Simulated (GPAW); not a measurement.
## Hf: plasmons and their dispersion

Wanted: the plasmon energy of Hf and how it moves with q.

Calculated with GPAW 26.7.0; DFT, PBE, plane-wave PAW (GPAW data sets), scalar-relativistic, RPA, finite momentum transfer.

## Step 1: Starting point

The structure is hexagonal, space group P6_3/mmc (No. 194). The conventional cell has a = 3.197 Å, b = 3.197 Å, c = 5.058 Å, α = 90.00°, β = 90.00°, γ = 120.00°. Hf has 12 Hf at 3.13 to 3.20 Å nearest.

As a file:

```cif
data_structure
_symmetry_space_group_name_H-M 'P 1'
_symmetry_Int_Tables_number 1
_cell_length_a 3.1967
_cell_length_b 3.1967
_cell_length_c 5.0578
_cell_angle_alpha 90.000
_cell_angle_beta 90.000
_cell_angle_gamma 120.000
_cell_volume 44.76
loop_
_atom_site_label
_atom_site_type_symbol
_atom_site_fract_x
_atom_site_fract_y
_atom_site_fract_z
_atom_site_occupancy
Hf1 Hf 0.66667 0.33333 0.75000 1
Hf2 Hf 0.33333 0.66667 0.25000 1
```

## Step 2: Bands for the response

At the fixed density, many empty bands are solved on the mesh of the response, since the spectrum sums over them.

This step: DFT, PBE, plane-wave PAW (GPAW data sets), scalar-relativistic, bands at fixed density (GPAW 26.7.0).

Contents of nscf.py:

```python
from ase.dft.bandgap import bandgap
from gpaw import GPAW, FermiDirac

calc = GPAW('gs.gpw').fixed_density(kpts={'size': (18, 18, 9), 'gamma': True}, nbands=53, convergence={'bands': 47},
                                    occupations=FermiDirac(0.05), txt='nscf.txt')
print('gap (eV)', bandgap(calc, output=None)[0])
print('direct gap (eV)', bandgap(calc, direct=True, output=None)[0])
print('top band over the Fermi level (eV)', min(calc.get_eigenvalues(kpt=k)[46] for k in range(len(calc.get_ibz_k_points()))) - calc.get_fermi_level())
calc.write('full.gpw', mode='all')
```

The run is started by

```console
OMP_NUM_THREADS=1 python nscf.py
```

Numbers of over 12 decimals in the logs are rounded to 6 here.

Log:

```text
Diagonalizing LCAO Hamiltonian
Converting LCAO to pw mode
convergence criteria:
- Maximum integral of absolute [eigenst]ate change: 4e-08 eV^2 / valence electron
maximum number of iterations: 150

SCF iterations
|iter     |      energy | eigst |  dens |
|iter:   1||             | +3.53 |       |
|iter:   2||             | +2.21 |       |
|iter:   3||             | +1.04 |       |
[...]
|iter:  10||             | -6.66 |       |
|iter:  11||             | -7.31 |       |
|iter:  12||             | -7.86c|       |
SCF steps: 12
  __  _  _
 | _ |_)|_||  |
 |__||  | ||/\| - 26.7.0

Versions:
  Python: 3.12.14
  ASE:    3.29.0
  Numpy:  2.5.5
  Scipy:  1.18.1
  Libxc:  7.0.0

Input parameters:
  mode=PW(ecut=500.0),
  convergence={'bands': 47},
  gpts=array([18, 18, 27]),
  kpts=MonkhorstPack(size=(18, 18, 9), gamma=True),
  maxiter=150,
  nbands=53,
  occupations=Occupations(name='fermi-dirac', width=0.05, fixmagmom=False),
  parallel={},
  xc=XC(name='PBE')

--- standard output ---
gap (eV) 0.0
direct gap (eV) 0.0
top band over the Fermi level (eV) 35.752758
```

Elapsed: 5.8 min, on 1 thread of Intel Xeon at 2.70GHz, shared host; peak memory 0.49 GiB.

## Step 3: Loss at finite momentum

At finite momentum transfer the loss function −Im 1/ε shows plasmons and single-particle transitions.

This step: DFT, PBE, plane-wave PAW (GPAW data sets), scalar-relativistic, RPA, finite momentum transfer (GPAW 26.7.0).

Contents of eels.py:

```python
import numpy as np
from gpaw.response.df import DielectricFunction

df = DielectricFunction('full.gpw', frequencies={'type': 'nonlinear', 'domega0': 0.03, 'omega2': 8},
                        ecut=50,
                        eta=0.15,
                        nbands=47,
                        txt='df.txt')
for i, q_c in enumerate([[0.0555555556, 0.0000000000, 0.0000000000], [0.1666666667, 0.0000000000, 0.0000000000], [0.2222222222, 0.0000000000, 0.0000000000], [0.2777777778, 0.0000000000, 0.0000000000], [0.3333333333, 0.0000000000, 0.0000000000], [0.4444444444, 0.0000000000, 0.0000000000]]):
    df.get_eels_spectrum(xc='RPA', q_c=np.array(q_c), filename=f'eels_{i}.csv')
```

The run is started by

```console
OMP_NUM_THREADS=1 python eels.py
```

Log:

```text
Using integrator: PointIntegrator
NonLinearFrequencyDescriptor(from 0.000 to 105.287 eV, 545 points)
Nonperiodic BCs:  [False False False]
Using integrator: PointIntegrator
NonLinearFrequencyDescriptor(from 0.000 to 105.287 eV, 545 points)
Nonperiodic BCs:  [False False False]
Using integrator: PointIntegrator

Calculating chi0 body with:
    Ground state adapter containing:
    Number of spins: 1
    Number of kpoints: 2916
    Number of irreducible kpoints: 293
    Number of completely occupied states: 10
    Number of partially occupied states: 14

    Linear response parametrization:
    q_c: [0.0555555556, 0.0, 0.0]
    Number of frequency points: 545
    Planewave cutoff: 50.0
    Number of bands: 47
    Number of planewaves: 35
    Broadening (eta): 0.15

Integrating chi0 body.

Symmetries of q_c:
    Direct symmetries (Uq -> q): 2
    Indirect symmetries (TUq -> q): 0
In total 2 allowed symmetries.

1539 groups of equivalent kpoints. 47.222222% reduction.

Integral kind: spectral function
```

Run time: 15 min. Hardware: 1 thread; peak memory 0.25 GiB.

This step gave:

```
centre of weight of the strongest loss peak in the window : 18.12 eV
```

The loss function −Im 1/ε(q,E) has structure finer than the step of the table below, so its rows give means over 2 eV, whole bins alone (the curve runs from 0 to 35.5 eV). Peaks (eV: height): q = 0.13 Å⁻¹ 18.2: 3.82; q = 0.38 Å⁻¹ 18.6: 3.51; q = 0.50 Å⁻¹ 19.0: 3.26; q = 0.63 Å⁻¹ 19.4: 2.82, 32.8: 0.396; q = 0.76 Å⁻¹ 19.7: 2.34, 32.8: 0.391.

The momentum lies along (0.87, 0.50, 0.00); shown as far as the bands summed reach, 36 eV; sum at mesh points, not converged in k. The loss function −Im 1/ε(q,E) by energy loss; means over each step:

| energy loss (eV) | q = 0.13 Å⁻¹ | q = 0.38 Å⁻¹ | q = 0.50 Å⁻¹ | q = 0.63 Å⁻¹ | q = 0.76 Å⁻¹ | q = 1.01 Å⁻¹ |
| --- | --- | --- | --- | --- | --- | --- |
| 2 | 0.0403 | 0.0406 | 0.0404 | 0.0409 | 0.0429 | 0.0535 |
| 4 | 0.0926 | 0.101 | 0.109 | 0.117 | 0.128 | 0.148 |
| 6 | 0.151 | 0.167 | 0.176 | 0.188 | 0.204 | 0.225 |
| 8 | 0.249 | 0.259 | 0.270 | 0.280 | 0.282 | 0.269 |
| 10 | 0.202 | 0.260 | 0.286 | 0.309 | 0.322 | 0.321 |
| 12 | 0.343 | 0.347 | 0.359 | 0.370 | 0.377 | 0.367 |
| 14 | 0.731 | 0.653 | 0.597 | 0.538 | 0.487 | 0.387 |
| 16 | 1.44 | 1.23 | 1.07 | 0.924 | 0.802 | 0.647 |
| 18 | 3.44 | 2.90 | 2.48 | 2.00 | 1.57 | 0.995 |
| 20 | 1.48 | 1.84 | 2.07 | 2.21 | 2.14 | 1.48 |
| 22 | 0.385 | 0.456 | 0.533 | 0.652 | 0.832 | 1.08 |
| 24 | 0.172 | 0.213 | 0.251 | 0.299 | 0.370 | 0.574 |
| 26 | 0.0871 | 0.110 | 0.132 | 0.165 | 0.210 | 0.343 |
| 28 | 0.0490 | 0.0593 | 0.0685 | 0.0843 | 0.110 | 0.203 |
| 30 | 0.0607 | 0.0682 | 0.0749 | 0.0843 | 0.0960 | 0.140 |
| 32 | 0.290 | 0.287 | 0.288 | 0.293 | 0.297 | 0.306 |
| 34 | 0.352 | 0.336 | 0.328 | 0.319 | 0.309 | 0.298 |

## Step 4: Outcome

| Item | Value |
| --- | --- |
| centre of weight of the strongest loss peak in the window (loss at finite momentum, q = 0.13 per Å) | 18.1 eV |

What this shows: At q = 0.13 Å⁻¹ the loss function has distinct maxima near 18.1 eV and 33.0 eV. Loss at finite momentum: the centre of weight of the main loss peak, taken over the points above half height, moves from 18.1 eV at q = 0.13 Å⁻¹ to 20.1 eV at 1.01 Å⁻¹. Heights and fine structure depend on the k-mesh and the broadening typed. Spin-orbit coupling is left out although heavy atoms are present. The window ends at 36 eV, and stronger loss can lie above it. 

[Machine, clock and banner lines and Python warnings are left out of the logs.]

[Logs are printed without paths, hosts, clocks, repeated set-up lines and the standing remarks that a program may print on its own settings, such as how far it seeks lower states.]

[Hosts, paths, dates, database ids (printed as entryN), source tags and the programs' standing remarks are cut or masked in the printed files.]
